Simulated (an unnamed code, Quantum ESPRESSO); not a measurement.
# LiCl: band edges in two programs

Wanted: the same band-edge quantities of LiCl from two programs at one cell.

Program: Quantum ESPRESSO 7.5 and the unnamed code. Level of theory: DFT LDA, scalar-relativistic, plane waves, PseudoDojo stringent norm-conserving pseudopotentials, in the first sound run; inputs show where later runs differ. Results are calculated unless marked as measured.

### 1. The starting structure

It takes space group P6_3mc (No. 186, hexagonal). The conventional cell has a = 3.800 Å, b = 3.800 Å, c = 6.038 Å, α = 90.00°, β = 90.00°, γ = 120.00°. Li has 4 Cl at 2.31 Å nearest. Cl has 4 Li at 2.31 Å nearest. Farther neighbours and most contacts between anions are not listed.

Coordinates:

```cif
data_structure
_symmetry_space_group_name_H-M 'P6_3mc'
_symmetry_Int_Tables_number 186
_cell_length_a 3.7999
_cell_length_b 3.7999
_cell_length_c 6.0383
_cell_angle_alpha 90.000
_cell_angle_beta 90.000
_cell_angle_gamma 120.000
_cell_volume 75.51
loop_
_atom_site_label
_atom_site_type_symbol
_atom_site_symmetry_multiplicity
_atom_site_Wyckoff_symbol
_atom_site_fract_x
_atom_site_fract_y
_atom_site_fract_z
_atom_site_occupancy
Li1 Li 2 b 0.66667 0.33333 0.87894 1
Cl1 Cl 2 b 0.66667 0.33333 0.49606 1
```

### 2. Ground state, Quantum ESPRESSO

The self-consistent density of the unstrained cell, on which its band runs build.

Input file scf.in:

```
 &control
    calculation='scf',
    prefix='x',
    outdir='./tmp',
    pseudo_dir='./pseudo',
    tprnfor=.true.,
    tstress=.true.,
 /
 &system
    ibrav=0,
    nat=4,
    ntyp=2,
    ecutwfc=96.0,
    occupations='fixed',
    nbnd=12,
 /
 &electrons
    conv_thr=1.0d-12,
    mixing_beta=0.7,
    electron_maxstep=100,
 /
ATOMIC_SPECIES
 Li      6.9400  Li.upf
 Cl     35.4500  Cl.upf
CELL_PARAMETERS angstrom
     3.799858881    0.000000000    0.000000000
    -1.899929441    3.290774322    0.000000000
     0.000000000    0.000000000    6.038274838
ATOMIC_POSITIONS crystal
 Li     0.666666667   0.333333333   0.878940362
 Li     0.333333333   0.666666667   0.378940362
 Cl     0.666666667   0.333333333   0.496060638
 Cl     0.333333333   0.666666667   0.996060638
K_POINTS automatic
 6 6 4 0 0 0
```

Run with:

```console
> OMP_NUM_THREADS=1 mpirun -n 4 pw.x -nk 4 -in scf.in > scf.out
```

The program printed:

```text
Program PWSCF v.7.5

     This program is part of the open-source Quantum ESPRESSO suite
     for quantum simulation of materials; please cite
         "P. Giannozzi et al., J. Phys.:Condens. Matter 21 395502 (2009);
         "P. Giannozzi et al., J. Phys.:Condens. Matter 29 465901 (2017);
         "P. Giannozzi et al., J. Chem. Phys. 152 154105 (2020);
     in publications or presentations arising from this work. More details at

     Message from routine setup:
     using ibrav=0 with symmetry is DISCOURAGED, use correct ibrav instead

     G-vector sticks info
     --------------------
     sticks:   dense  smooth     PW     G-vecs:    dense   smooth      PW
     Sum        1369    1369    379                64787    64787    9739

     Using Slab Decomposition

     bravais-lattice index     =            0
     lattice parameter (alat)  =       7.1807  a.u.
     unit-cell volume          =     509.5362 (a.u.)^3
     number of atoms/cell      =            4
     number of atomic types    =            2
     number of electrons       =        20.00
     number of Kohn-Sham states=           12
     kinetic-energy cutoff     =      96.0000  Ry
     charge density cutoff     =     384.0000  Ry
     scf convergence threshold =      1.0E-12
     mixing beta               =       0.7000
     number of iterations used =            8  plain     mixing
     Exchange-correlation= SLA  PW   NOGX NOGC
                           (   1   4   0   0   0   0   0)

     celldm(1)=   7.180693  celldm(2)=   0.000000  celldm(3)=   0.000000
     celldm(4)=   0.000000  celldm(5)=   0.000000  celldm(6)=   0.000000

     crystal axes: (cart. coord. in units of alat)
               a(1) = (   1.000000   0.000000   0.000000 )
               a(2) = (  -0.500000   0.866025   0.000000 )
               a(3) = (   0.000000   0.000000   1.589079 )

     reciprocal axes: (cart. coord. in units 2 pi/alat)
               b(1) = (  1.000000  0.577350 -0.000000 )
               b(2) = (  0.000000  1.154701  0.000000 )
               b(3) = (  0.000000 -0.000000  0.629295 )

     PseudoPot. # 1 for Li read from file:
     ./pseudo/Li.upf
     Pseudo is Norm-conserving, Zval =  3.0
     Using radial grid of 1944 points,  4 beta functions with:
                l(1) =   0
                l(2) =   0
                l(3) =   1
                l(4) =   1

     PseudoPot. # 2 for Cl read from file:
     ./pseudo/Cl.upf
     Pseudo is Norm-conserving + core correction, Zval =  7.0
     Using radial grid of 1016 points,  6 beta functions with:
                l(1) =   0
                l(2) =   0
                l(3) =   1
                l(4) =   1
                l(5) =   2
                l(6) =   2

     atomic species   valence    mass     pseudopotential
     Li                3.00     6.94000     Li( 1.00)
     Cl                7.00    35.45000     Cl( 1.00)

     12 Sym. Ops. (no inversion) found ( 6 have fractional translation)

   Cartesian axes

     site n.     atom                  positions (alat units)
         1        Li     tau(   1) = (   0.5000000   0.2886751   1.3967054  )
         2        Li     tau(   2) = (  -0.0000000   0.5773503   0.6021661  )
         3        Cl     tau(   3) = (   0.5000000   0.2886751   0.7882794  )
         4        Cl     tau(   4) = (  -0.0000000   0.5773503   1.5828188  )

     number of k points=    21
                       cart. coord. in units 2pi/alat
        k(    1) = (   0.0000000   0.0000000   0.0000000), wk =   0.0138889
        k(    2) = (   0.0000000   0.0000000   0.1573239), wk =   0.0277778
        k(    3) = (   0.0000000   0.0000000  -0.3146477), wk =   0.0138889
        k(    4) = (   0.0000000   0.1924501   0.0000000), wk =   0.0833333
        k(    5) = (   0.0000000   0.1924501   0.1573239), wk =   0.1666667
        k(    6) = (   0.0000000   0.1924501  -0.3146477), wk =   0.0833333
        k(    7) = (   0.0000000   0.3849002   0.0000000), wk =   0.0833333
        k(    8) = (   0.0000000   0.3849002   0.1573239), wk =   0.1666667
        k(    9) = (   0.0000000   0.3849002  -0.3146477), wk =   0.0833333
        k(   10) = (   0.0000000  -0.5773503   0.0000000), wk =   0.0416667
        k(   11) = (   0.0000000  -0.5773503   0.1573239), wk =   0.0833333
        k(   12) = (   0.0000000  -0.5773503  -0.3146477), wk =   0.0416667
        k(   13) = (   0.1666667   0.2886751   0.0000000), wk =   0.0833333
        k(   14) = (   0.1666667   0.2886751   0.1573239), wk =   0.1666667
        k(   15) = (   0.1666667   0.2886751  -0.3146477), wk =   0.0833333
        k(   16) = (   0.1666667   0.4811252   0.0000000), wk =   0.1666667
        k(   17) = (   0.1666667   0.4811252   0.1573239), wk =   0.3333333
        k(   18) = (   0.1666667   0.4811252  -0.3146477), wk =   0.1666667
        k(   19) = (   0.3333333   0.5773503   0.0000000), wk =   0.0277778
        k(   20) = (   0.3333333   0.5773503   0.1573239), wk =   0.0555556
        k(   21) = (   0.3333333   0.5773503  -0.3146477), wk =   0.0277778

     Dense  grid:    64787 G-vectors     FFT dimensions: (  45,  45,  72)

     Initial potential from superposition of free atoms

     starting charge      19.9907, renormalised to      20.0000
     Starting wfcs are   12 randomized atomic wfcs

     per-process dynamical memory:    46.1 Mb

     Self-consistent Calculation

     iteration #  1     ecut=    96.00 Ry     beta= 0.70
     Davidson diagonalization with overlap
     ethr =  1.00E-02,  avg # of iterations =  6.2

     Threshold (ethr) on eigenvalues was too large:
     Diagonalizing with lowered threshold

     Davidson diagonalization with overlap
     ethr =  3.49E-04,  avg # of iterations =  2.6

     total energy              =     -94.98522622 Ry
     estimated scf accuracy    <       0.06392364 Ry

     iteration #  2     ecut=    96.00 Ry     beta= 0.70
     Davidson diagonalization with overlap
     ethr =  3.20E-04,  avg # of iterations =  2.0

     total energy              =     -94.99904759 Ry
     estimated scf accuracy    <       0.01051502 Ry

     iteration #  3     ecut=    96.00 Ry     beta= 0.70
     Davidson diagonalization with overlap
     ethr =  5.26E-05,  avg # of iterations =  3.2

     total energy              =     -95.00106541 Ry
     estimated scf accuracy    <       0.00033934 Ry

     iteration #  4     ecut=    96.00 Ry     beta= 0.70
     Davidson diagonalization with overlap
     ethr =  1.70E-06,  avg # of iterations =  5.3

     total energy              =     -95.00108104 Ry
     estimated scf accuracy    <       0.00001308 Ry

     iteration #  5     ecut=    96.00 Ry     beta= 0.70
     Davidson diagonalization with overlap
     ethr =  6.54E-08,  avg # of iterations =  2.0

     total energy              =     -95.00108446 Ry
     estimated scf accuracy    <       0.00000026 Ry

     iteration #  6     ecut=    96.00 Ry     beta= 0.70
     Davidson diagonalization with overlap
     ethr =  1.31E-09,  avg # of iterations =  3.4

     total energy              =     -95.00108457 Ry
     estimated scf accuracy    <       0.00000001 Ry

     iteration #  7     ecut=    96.00 Ry     beta= 0.70
     Davidson diagonalization with overlap
     ethr =  6.43E-11,  avg # of iterations =  3.3

     total energy              =     -95.00108457 Ry
     estimated scf accuracy    <          2.7E-09 Ry

     iteration #  8     ecut=    96.00 Ry     beta= 0.70
     Davidson diagonalization with overlap
     ethr =  1.35E-11,  avg # of iterations =  2.0

     total energy              =     -95.00108457 Ry
     estimated scf accuracy    <          5.0E-11 Ry

     iteration #  9     ecut=    96.00 Ry     beta= 0.70
     Davidson diagonalization with overlap
     ethr =  2.48E-13,  avg # of iterations =  3.9

     total energy              =     -95.00108457 Ry
     estimated scf accuracy    <          4.9E-11 Ry

     iteration # 10     ecut=    96.00 Ry     beta= 0.70
     Davidson diagonalization with overlap
     ethr =  2.47E-13,  avg # of iterations =  2.0

     End of self-consistent calculation

          k = 0.0000 0.0000 0.0000 (  8111 PWs)   bands (ev):

   -41.5699 -41.5668 -12.7911 -12.3782  -2.3422  -0.3635  -0.3635   0.0442
     0.0442   0.1649   6.0224   8.2457

          k = 0.0000 0.0000 0.1573 (  8094 PWs)   bands (ev):

   -41.5694 -41.5673 -12.7358 -12.4444  -2.0346  -0.3062  -0.3062  -0.2936
    -0.0179  -0.0179   6.4766   8.0457

          k = 0.0000 0.0000-0.3146 (  8148 PWs)   bands (ev):

   -41.5684 -41.5684 -12.5954 -12.5954  -1.2321  -1.2321  -0.1645  -0.1645
    -0.1645  -0.1645   7.3838   7.3838

          k = 0.0000 0.1925 0.0000 (  8087 PWs)   bands (ev):

   -41.5693 -41.5666 -12.7169 -12.3491  -2.1813  -0.8164  -0.5495  -0.4451
    -0.0286   0.0580   6.6428   8.7536

          k = 0.0000 0.1925 0.1573 (  8093 PWs)   bands (ev):

   -41.5689 -41.5670 -12.6672 -12.4075  -1.9313  -0.7757  -0.6302  -0.4784
    -0.1174  -0.1106   6.8930   8.4141

          k = 0.0000 0.1925-0.3146 (  8100 PWs)   bands (ev):

   -41.5679 -41.5679 -12.5417 -12.5417  -1.3184  -1.3184  -0.4438  -0.4438
    -0.2999  -0.2999   7.5869   7.5869

          k = 0.0000 0.3849 0.0000 (  8062 PWs)   bands (ev):

   -41.5679 -41.5662 -12.5463 -12.3049  -1.9061  -1.5010  -1.1765  -0.8609
    -0.2608  -0.1959   7.4769   8.4577

          k = 0.0000 0.3849 0.1573 (  8104 PWs)   bands (ev):

   -41.5677 -41.5664 -12.5129 -12.3423  -1.9279  -1.4887  -1.0870  -0.7730
    -0.3043  -0.2833   7.2535   7.9961

          k = 0.0000 0.3849-0.3146 (  8084 PWs)   bands (ev):

   -41.5671 -41.5671 -12.4297 -12.4297  -1.7785  -1.7785  -0.5889  -0.5889
    -0.5488  -0.5488   7.3945   7.3945

          k = 0.0000-0.5774 0.0000 (  8092 PWs)   bands (ev):

   -41.5671 -41.5661 -12.4330 -12.3063  -2.1443  -1.5051  -1.2445  -0.9978
    -0.5808  -0.2816   7.6892   7.7844

          k = 0.0000-0.5774 0.1573 (  8114 PWs)   bands (ev):

   -41.5670 -41.5663 -12.4152 -12.3256  -2.1751  -1.7534  -0.9780  -0.9042
    -0.4547  -0.3997   7.2087   7.6399

          k = 0.0000-0.5774-0.3146 (  8084 PWs)   bands (ev):

   -41.5666 -41.5666 -12.3711 -12.3711  -2.0689  -2.0689  -0.6641  -0.6641
    -0.5556  -0.5556   7.1870   7.1870

          k = 0.1667 0.2887 0.0000 (  8089 PWs)   bands (ev):

   -41.5683 -41.5663 -12.5935 -12.3124  -1.9028  -1.3514  -1.1446  -0.6222
    -0.3156  -0.1534   7.5274   8.7392

          k = 0.1667 0.2887 0.1573 (  8077 PWs)   bands (ev):

   -41.5680 -41.5666 -12.5549 -12.3563  -1.8137  -1.3776  -0.9627  -0.7429
    -0.4105  -0.1756   7.4604   8.3945

          k = 0.1667 0.2887-0.3146 (  8078 PWs)   bands (ev):

   -41.5673 -41.5673 -12.4583 -12.4583  -1.5800  -1.5800  -0.7364  -0.7364
    -0.4240  -0.4240   7.7280   7.7280

          k = 0.1667 0.4811 0.0000 (  8107 PWs)   bands (ev):

   -41.5671 -41.5661 -12.4379 -12.3012  -2.0027  -1.5104  -1.2575  -1.0193
    -0.5877  -0.4937   7.7735   8.4498

          k = 0.1667 0.4811 0.1573 (  8099 PWs)   bands (ev):

   -41.5670 -41.5663 -12.4187 -12.3221  -2.0001  -1.6722  -1.2260  -0.8653
    -0.6839  -0.3465   7.6609   8.2343

          k = 0.1667 0.4811-0.3146 (  8084 PWs)   bands (ev):

   -41.5666 -41.5666 -12.3713 -12.3713  -1.9011  -1.9011  -1.0552  -1.0552
    -0.4010  -0.4010   7.7223   7.7223

          k = 0.3333 0.5774 0.0000 (  8103 PWs)   bands (ev):

   -41.5664 -41.5664 -12.3408 -12.3408  -2.0673  -1.3141  -1.3141  -1.0429
    -0.8278  -0.8278   7.4309   9.4148

          k = 0.3333 0.5774 0.1573 (  8103 PWs)   bands (ev):

   -41.5664 -41.5664 -12.3412 -12.3412  -1.9410  -1.5264  -1.5264  -1.2230
    -0.5440  -0.5440   7.8729   9.1688

          k = 0.3333 0.5774-0.3146 (  8118 PWs)   bands (ev):

   -41.5664 -41.5664 -12.3415 -12.3415  -1.6551  -1.6551  -1.6079  -1.6079
    -0.3407  -0.3407   8.5989   8.5990

     highest occupied, lowest unoccupied level (ev):     0.1649    6.0224

!    total energy              =     -95.00108457 Ry
     estimated scf accuracy    <          3.2E-14 Ry

     The total energy is the sum of the following terms:
     one-electron contribution =     -29.78004961 Ry
     hartree contribution      =      18.81915281 Ry
     xc contribution           =     -24.57572901 Ry
     ewald contribution        =     -59.46445876 Ry

     convergence has been achieved in  10 iterations

     Forces acting on atoms (cartesian axes, Ry/au):

     atom    1 type  1   force =     0.00000000    0.00000000   -0.00000975
     atom    2 type  1   force =     0.00000000    0.00000000   -0.00000975
     atom    3 type  2   force =     0.00000000    0.00000000    0.00000975
     atom    4 type  2   force =     0.00000000    0.00000000    0.00000975

     Total force =     0.000019     Total SCF correction =     0.000000

     Computing stress (Cartesian axis) and pressure

          total   stress  (Ry/bohr**3)                   (kbar)     P=       -0.16
  -0.00000100  -0.00000000   0.00000000           -0.15       -0.00        0.00
  -0.00000000  -0.00000100   0.00000000           -0.00       -0.15        0.00
   0.00000000   0.00000000  -0.00000133            0.00        0.00       -0.20

     Writing all to output data dir ./tmp/x.save/ :
     XML data file, charge density, pseudopotentials, collected wavefunctions

   JOB DONE.
```

Wall time 22 s (4 MPI ranks of Arm Neoverse N1, shared host); peak memory 0.11 GiB; 88 s of CPU time.

This step gave:

```
free energy                  : -1292.5556 eV
energy per atom              : -323.1389 eV
volume per atom              : 18.88 Å³
pressure                     : -0.01667 GPa
gap on the ground-state mesh : 5.857 eV
```

At this level the gap is 5.86 eV on the k-mesh of the self-consistent run, which can miss the band edges.

(Part 1 of 4 ends here.)

[Launcher and loader lines and one remark on files are left out of these logs.]

[Logs are printed without paths, hosts, clocks, repeated set-up lines and the standing remarks that a program may print on its own settings, such as how far it seeks lower states.]

[Hosts, paths, dates, database ids (printed as entryN), source tags and the programs' standing remarks are cut or masked in the printed files.]
